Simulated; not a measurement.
## Charge state −1 of V_Br in CsBr (Pm-3m)

One charge state (−1) of a vacancy in CsBr (Pm-3m), run in a cell of 54 host atoms with 1 Br taken out.

Calculated with an electronic-structure code; plane-wave PAW DFT, PBEsol; relaxation and single points of a defect supercell at fixed charge in a uniform background.

### Step 1. Starting point

The cell holds 53 atoms: 27 Cs and 26 Br. Its edges and angles: a = 12.728 Å, b = 12.728 Å, c = 12.728 Å, α = 90.0°, β = 90.0°, γ = 90.0°. It derives from CsBr (space group Pm-3m). Nearest the centre at fractional (0.500, 0.500, 0.500): Cs52 at 3.67 Å, Cs46 at 3.67 Å, Cs34 at 3.67 Å, Cs50 at 3.67 Å, Cs28 at 3.67 Å, Cs32 at 3.67 Å, Cs44 at 3.67 Å, Cs27 at 3.67 Å. The cell carries charge −1.

Structure file:

```xyz
53
Lattice="12.7279 0.0000 0.0000 0.0000 12.7279 0.0000 0.0000 0.0000 12.7279" Properties=species:S:1:pos:R:3 pbc="T T T"
Cs    0.0000    0.0000    0.0000
Br    2.1213    2.1213    2.1213
Cs    0.0000    0.0000    4.2426
Br    2.1213    2.1213    6.3640
Cs    0.0000    0.0000    8.4853
Br    2.1213    2.1213   10.6066
Cs    0.0000    4.2426    0.0000
Br    2.1213    6.3640    2.1213
Cs    0.0000    4.2426    4.2426
Br    2.1213    6.3640    6.3640
Cs    0.0000    4.2426    8.4853
Br    2.1213    6.3640   10.6066
Cs    0.0000    8.4853    0.0000
Br    2.1213   10.6066    2.1213
Cs    0.0000    8.4853    4.2426
Br    2.1213   10.6066    6.3640
Cs    0.0000    8.4853    8.4853
Br    2.1213   10.6066   10.6066
Cs    4.2426    0.0000    0.0000
Br    6.3640    2.1213    2.1213
Cs    4.2426    0.0000    4.2426
Br    6.3640    2.1213    6.3640
Cs    4.2426    0.0000    8.4853
Br    6.3640    2.1213   10.6066
Cs    4.2426    4.2426    0.0000
Br    6.3640    6.3640    2.1213
Cs    4.2426    4.2426    4.2426
Cs    4.2426    4.2426    8.4853
Br    6.3640    6.3640   10.6066
Cs    4.2426    8.4853    0.0000
Br    6.3640   10.6066    2.1213
Cs    4.2426    8.4853    4.2426
Br    6.3640   10.6066    6.3640
Cs    4.2426    8.4853    8.4853
Br    6.3640   10.6066   10.6066
Cs    8.4853    0.0000    0.0000
Br   10.6066    2.1213    2.1213
Cs    8.4853    0.0000    4.2426
Br   10.6066    2.1213    6.3640
Cs    8.4853    0.0000    8.4853
Br   10.6066    2.1213   10.6066
Cs    8.4853    4.2426    0.0000
Br   10.6066    6.3640    2.1213
Cs    8.4853    4.2426    4.2426
Br   10.6066    6.3640    6.3640
Cs    8.4853    4.2426    8.4853
Br   10.6066    6.3640   10.6066
Cs    8.4853    8.4853    0.0000
Br   10.6066   10.6066    2.1213
Cs    8.4853    8.4853    4.2426
Br   10.6066   10.6066    6.3640
Cs    8.4853    8.4853    8.4853
Br   10.6066   10.6066   10.6066
```

Screening for the image-charge correction: ε∞ = 2.98, ε0 = 12.13, from a response run on this crystal (DFPT, PBEsol) at that run's own cell.

The cell's shortest repeat is 12.7 Å.

### Step 2. Relaxing the atoms, PBEsol

Each atom starts 0.05 Å or so off its site in a random direction: a symmetric start keeps its symmetry, and would miss off-centre moves and Jahn–Teller distortions. Forces are taken at one point at (¼, ¼, ¼). The cell holds 1 electron more than the neutral one, with a uniform background that keeps it neutral on the whole.

The input, qm1.relax/input.yaml:

```yaml
crystal:
  lattice:
    - [4.24264393, 0.0, 0.0]
    - [0.0, 4.24264393, 0.0]
    - [0.0, 0.0, 4.24264393]
  atoms:
    - { symbol: Cs, position: [0.0, 0.0, 0.0] }
    - { symbol: Br, position: [0.5, 0.5, 0.5] }
  supercell: [3, 3, 3]
  defects: [{ vacancy: 27 }]
total_charge: -1
basis:
  ecutwfc: 420
  xc_grid: 2
hamiltonian:
  xc: pbesol
  pseudopotentials: { kind: paw, paw: { folder: soft_1 }, xc_functional: pbe }
kpoints:
  mp_grid: { grid: [1, 1, 1], shift: [0.25, 0.25, 0.25] }
scf:
  occupations: { method: fixed }
  max_iter: 60
output:
  forces: true
  charged_corrections: { epsilon: 2.98, static_epsilon: 12.13 }
relax:
  f_tol: 0.02
  max_steps: 80
  random_displacement: { amplitude: 0.05, seed: 9085 }
checkpoint:
  write: "../qm1.relax.run"
  compress: false
  write_wavefunctions: true
  write_every: 100000
```

Started as:

```console
dft run input.yaml --threads 4 --pin off --max-ram 15073MiB --backend cpu --events-out ev --progress --plain --runs-dir out
```

Numbers of over 12 decimals in the logs are rounded to 6 here.

The program printed:

```text
[... repeated set-up lines and file paths are left out, and long positions are rounded to six places ...]
Engine: dft, aarch64-unknown-linux-gnu
Pseudopotentials: kind: paw
Pseudopotential: Cs, paw, valence charge 9, recommended cutoff 420 eV (normal), soft_1/Cs.paw
Pseudopotential: Br, paw, valence charge 7, recommended cutoff 420 eV (normal), soft_1/Br.paw
Functional definition: PBEsol
  exchange = pbesol_x
  correlation = pbesol_c
Crystal: 53 atoms, lattice volume = 2061.928 Å³
Basis set: ecut = 420 eV, 40339 PW (Γ), exchange–correlation on 180×180×180 points (8 copies of the dense FFT grid, shifted against one another)
Bands: 266, of which v1, the nominal top of the filled ones, is band 213 counted from 1 (212 counted from 0)
Symmetry: 1 space group operations
k-points: 1
Non-local potential: Cs, projectors of the file, l = 0: 3, l = 1: 2, l = 2: 2, l = 3: 2
Non-local potential: Br, projectors of the file, l = 0: 2, l = 1: 2, l = 2: 2
PAW form: soft (Blöchl's): semilocal exchange-correlation on the pseudo side does not see the compensation charge
PAW frozen core: Cs, regenerated for the run's functional, and the local potential with it (the file was generated under x = pbe(κ = 0.804, μ = 0.219515), c = pbe(β = 0.066725))
PAW frozen core: Br, regenerated for the run's functional, and the local potential with it (the file was generated under x = pbe(κ = 0.804, μ = 0.219515), c = pbe(β = 0.066725))
PAW one-centre angular grid: Cs, 194 points (default); XC on 64 Gauss nodes
PAW one-centre angular grid: Br, 110 points (default); XC on 64 Gauss nodes
Initial density: superposition of atomic densities (chi_scale 0.1, normalization cell, long waves kept (reshape's long-wave potential 0.23 eV rms))
Initial wavefunctions: pseudopotential atomic-orbital guess
Functional: x = pbesol(κ = 0.804, μ = 0.123457), c = pbesol(β = 0.046)
SCF iter   1: F=—  HF=-222069.353254 eV  |F-HF|=—  |Δ(HF+E_count)|=         —  Δρ=3.00e-2  dr2=4.64e1  ethr=3.10e-3  ⟨swp⟩=10.0  Hψ=801  notcnv=0  defer=53
preconditioner: auto → Resta (q_TF=auto, 2.098 Å⁻¹)  ε∞=3.1  [insulator: Δε(μ)=1.657 eV  Ē_g=10.841 eV  n_scr=340 (ndim 8)  ℏωp=15.8 eV  f_vac=0.001  ε∞_Penn≈3.1]
SCF iter   2: F=—  HF=-222054.986877 eV  |F-HF|=—  |Δ(HF+E_count)|=    1.44e1  Δρ=9.52e-3  dr2=5.25e0  ethr=3.10e-3  ⟨swp⟩=11.0  Hψ=679  notcnv=0  defer=49
SCF iter   3: F=—  HF=-222053.130331 eV  |F-HF|=—  |Δ(HF+E_count)|=    1.86e0  Δρ=3.01e-3  dr2=3.11e-1  ethr=1.23e-3  ⟨swp⟩=8.0  Hψ=488  notcnv=0  defer=50
SCF iter   4: F=—  HF=-222053.070115 eV  |F-HF|=—  |Δ(HF+E_count)|=   6.02e-2  Δρ=9.07e-4  dr2=7.73e-2  ethr=7.30e-5  ⟨swp⟩=5.0  Hψ=450  notcnv=0  defer=51
SCF iter   5: F=—  HF=-222053.065346 eV  |F-HF|=—  |Δ(HF+E_count)|=   4.77e-3  Δρ=3.39e-4  dr2=2.88e-3  ethr=1.82e-5  ⟨swp⟩=8.0  Hψ=350  notcnv=0  defer=51
SCF iter   6: F=—  HF=-222053.066678 eV  |F-HF|=—  |Δ(HF+E_count)|=   1.33e-3  Δρ=8.24e-5  dr2=3.80e-4  ethr=6.76e-7  ⟨swp⟩=2.0  Hψ=454  notcnv=0  defer=51
SCF iter   7: F=—  HF=-222053.066794 eV  |F-HF|=—  |Δ(HF+E_count)|=   1.16e-4  Δρ=1.24e-5  dr2=7.21e-6  ethr=8.91e-8  ⟨swp⟩=5.0  Hψ=302  notcnv=0  defer=51
SCF iter   8: F=-222053.066796 eV  HF=-222053.066796 eV  |F-HF|=7.16e-8  |Δ(HF+E_count)|=   2.14e-6  Δρ=3.51e-6  dr2=4.31e-7  ethr=1.69e-9  ⟨swp⟩=7.0  Hψ=683  notcnv=0
SCF 1 converged in 8 iterations: F = -222053.066796 eV  dr2 = 4.31e-7
  greatest PAW one-centre occupation: 0.928 electrons in one spin orbital (limit 2), on the Cs atom at site 45 (counted from 0), in its partial waves of l = 0
relax step   1: F+E_penalty+E_count = -222053.06679602 eV  Δ(F+E_penalty+E_count) = +0.000e0 eV  max|allowed force component| = 1.532e-1 eV/Å  Δτ_max = 0.0000 Å  (8 SCF iters, dr2 threshold 1.00e-5 eV, accepted)
[... the SCF cycles and remarks between the steps are left out from here to the last step ...]
relax step   2: F+E_penalty+E_count = -222053.14015564 eV  Δ(F+E_penalty+E_count) = -7.336e-2 eV  max|allowed force component| = 7.686e-2 eV/Å  Δτ_max = 0.0543 Å  (5 SCF iters, dr2 threshold 1.47e-6 eV, accepted)
SCF iter   1: F=—  HF=-222053.188680 eV  |F-HF|=—  |Δ(HF+E_count)|=         —  Δρ=1.01e-3  dr2=7.99e-2  ethr=3.25e-4  ⟨swp⟩=5.0  Hψ=498  notcnv=0  defer=50
SCF iter   2: F=—  HF=-222053.171756 eV  |F-HF|=—  |Δ(HF+E_count)|=   1.69e-2  Δρ=3.92e-4  dr2=6.66e-3  ethr=1.88e-5  ⟨swp⟩=3.0  Hψ=371  notcnv=0  defer=51
SCF iter   3: F=—  HF=-222053.170214 eV  |F-HF|=—  |Δ(HF+E_count)|=   1.54e-3  Δρ=1.18e-4  dr2=4.37e-4  ethr=1.56e-6  ⟨swp⟩=2.0  Hψ=381  notcnv=0  defer=51
SCF iter   4: F=—  HF=-222053.170199 eV  |F-HF|=—  |Δ(HF+E_count)|=   1.46e-5  Δρ=2.68e-5  dr2=3.23e-5  ethr=1.03e-7  ⟨swp⟩=3.0  Hψ=368  notcnv=0  defer=50
SCF iter   5: F=—  HF=-222053.169594 eV  |F-HF|=—  |Δ(HF+E_count)|=   6.05e-4  Δρ=6.17e-6  dr2=1.41e-6  ethr=7.59e-9  ⟨swp⟩=3.0  Hψ=382  notcnv=0  defer=47
SCF iter   6: F=-222053.169595 eV  HF=-222053.169595 eV  |F-HF|=5.61e-8  |Δ(HF+E_count)|=   6.66e-7  Δρ=1.61e-6  dr2=7.60e-8  ethr=2.35e-11  ⟨swp⟩=9.0  Hψ=887  notcnv=0
SCF 3 converged in 6 iterations: F = -222053.169595 eV  dr2 = 7.60e-8
relax step   3: F+E_penalty+E_count = -222053.16959482 eV  Δ(F+E_penalty+E_count) = -2.944e-2 eV  max|allowed force component| = 7.922e-3 eV/Å  Δτ_max = 0.0541 Å  (6 SCF iters, accepted)
NSCF: frozen V_eff on 1 k-points
the search or the solves at the SCF's close seem to have found levels that the self-consistency loop had missed (the run counts 1). By its estimate they hold under 1e-12 electrons; where the run keeps them, the occupations were computed again with them
SCF converged after 6 iterations
Free energy (F): -222053.169595 eV
Harris-Foulkes:  -222053.169595 eV  (|F-HF|=5.61e-8)
Internal energy: -222053.169595 eV  (E = F + TS)
E sigma→0 (E₀):  -222053.169595 eV
Fermi energy:    7.613422 eV
--- Per-component energies (eV) ---
  E_band       = -1500.659912
  E_kinetic    = 7353.175624
  E_local      = -10391.190568  (includes V_loc(G=0)·N_el)
  E_nonlocal   = 1993.401564
  E_hartree    = 3251.106402
  E_xc         = -9912.475851
  E_vxc        = -6595.649488  (∫ρ·V_xc dr)
  E_paw        = -193377.487684  (= ΣΔE_a)
  E_vpaw       = -362.612453  (= ΣTr[D̂ρ^β])
  E_aug_tail   = -0.000127  (compensation charges beyond the density's cutoff)
  E_ewald      = -20975.990426
  E_core_change = 6.291471  (= ΣΔE_core)
  E_smearing   = -0.000000  (= −TS)
  E_closure    = 0.000000  (closes the sum)
  E_deformation_potential = -11.652822  (in the stress; not in F)
  Σ components = -222053.169595   (vs F -222053.169595, Δ=0.00e0)
--- Forces (eV/Å), atoms counted from 1 ---
  atom   1  Cs    -0.00088896    -0.00308990    -0.00014352
  atom   2  Br     0.00347295    -0.00152616     0.00348088
  [... 19 atoms left out ...]
  atom  22  Br     0.00207479    -0.00209063    -0.00145451
  [... 4 atoms left out ...]
  atom  27  Cs    -0.00262554    -0.00181565     0.00226245
  atom  28  Cs    -0.00011824    -0.00324209     0.00275551
  [... 3 atoms left out ...]
  atom  32  Cs    -0.00199516     0.00245198    -0.00299498
  [... 1 atom left out ...]
  atom  34  Cs    -0.00321320    -0.00050614     0.00271754
  [... 9 atoms left out ...]
  atom  44  Cs     0.00385814    -0.00723993    -0.00198607
  atom  45  Br     0.00095392    -0.00182872    -0.00090693
  atom  46  Cs     0.00218904     0.00215808     0.00057688
  [... 3 atoms left out ...]
  atom  50  Cs     0.00575328     0.00026356     0.00296419
  [... 1 atom left out ...]
  atom  52  Cs     0.00022219    -0.00046262     0.00269113
  [... 1 atom left out ...]
  max |Σ_I F_I| component: 2.60e-5 eV/Å
--- Charged-cell corrections in eV (Makov–Payne, q = -1.000 e, ε = 12.130) ---
  F (periodic)     = -222053.169595  (uncorrected; the corrections below are reported, never added to it)
  E_corr1          = +0.132315  (monopole, q²α_M/2εL)
  F Makov-Payne    = -222053.037280  (F + E_corr1; no measured alignment; for a localised charge, not one spread in a band: unchecked)
  no potential alignment in this run, which stands beside a crystal: run the host's input off dft write-host-input, and read the two finished runs by dft place-levels (neither reads a slab, a wire or a sheet, whose cell leaves a vacuum)
--- Band table (eV) ---
  k-point 0: bands = ["-16.5802", "-16.5608", "-16.5603", "-16.5454", [... 258 left out ...] "9.9429", "9.9706", "9.9820", "9.9826"]
--- Relaxed structure (3 steps of the walk, 3 accepted, 0 SCFs on fresh bases) ---
  F+E_penalty+E_count = -222053.16959482 eV   max|allowed force component| = 7.922e-3 eV/Å
  atoms:
    - { symbol: Cs, position: [-0.000629, 0.000214, -0.000545] }
    - { symbol: Br, position: [0.164588, 0.165442, 0.164811] }
    [... 19 atoms left out ...]
    - { symbol: Br, position: [0.499156, 0.162398, 0.499774] }
    [... 4 atoms left out ...]
    - { symbol: Cs, position: [0.334194, 0.334813, 0.334289] }
    - { symbol: Cs, position: [0.335364, 0.336156, 0.663570] }
    [... 3 atoms left out ...]
    - { symbol: Cs, position: [0.335320, 0.663915, 0.335699] }
    [... 1 atom left out ...]
    - { symbol: Cs, position: [0.335613, 0.664208, 0.663477] }
    [... 9 atoms left out ...]
    - { symbol: Cs, position: [0.663184, 0.336331, 0.335778] }
    - { symbol: Br, position: [0.837004, 0.499923, 0.499540] }
    - { symbol: Cs, position: [0.663497, 0.335438, 0.663638] }
    [... 3 atoms left out ...]
    - { symbol: Cs, position: [0.663212, 0.664204, 0.335103] }
    [... 1 atom left out ...]
    - { symbol: Cs, position: [0.664806, 0.665000, 0.664303] }
    [... 1 atom left out ...]
```

Run time: 70 s. Hardware: 4 threads of Arm Neoverse V2, shared host; peak memory 3 GiB; 4.5 min of CPU time.

Step by step:

```csv
step,energy less that of the first step (eV),largest force component (eV/Å)
1,0.0000,0.1532
2,-0.0734,0.0769
3,-0.1028,0.0079
```

The atoms that moved most (Å, from the sites as typed, ahead of the random displacement, the mean shift of all atoms taken out):

```csv
atom,dx,dy,dz,length
Cs44,-0.037,0.039,0.036,0.065
Cs28,0.033,0.037,-0.034,0.060
Cs34,0.036,-0.030,-0.035,0.059
Cs32,0.032,-0.034,0.035,0.059
Br33,0.001,0.056,0.001,0.056
Br10,-0.055,-0.001,0.003,0.055
Cs50,-0.037,-0.030,0.028,0.055
Cs46,-0.033,0.028,-0.033,0.055
```

The largest force component ends at 0.0079 eV/Å, within the tolerance of 0.02 eV/Å. The energy fell by 0.10 eV, counted from the randomly displaced start.

Neighbours of the ideal centre at the end:

```csv
atom,distance (Å)
Cs44,3.609
Cs46,3.613
Cs28,3.616
Cs34,3.616
Cs50,3.618
Cs32,3.622
Cs52,3.631
Cs27,3.650
```

[end of part 1 of 2]

[Logs are printed without paths, hosts, clocks, repeated set-up lines and the standing remarks that a program may print on its own settings, such as how far it seeks lower states.]

[Hosts, paths, dates, database ids (printed as entryN), source tags and the programs' standing remarks are cut or masked in the printed files.]

[A defect's name tells the site on which it was built; relaxed atoms can leave that site.]

[For some hosts the program warned that the k-mesh of the response run may be too coarse for force constants and the static dielectric constant; such warnings are not shown here.]
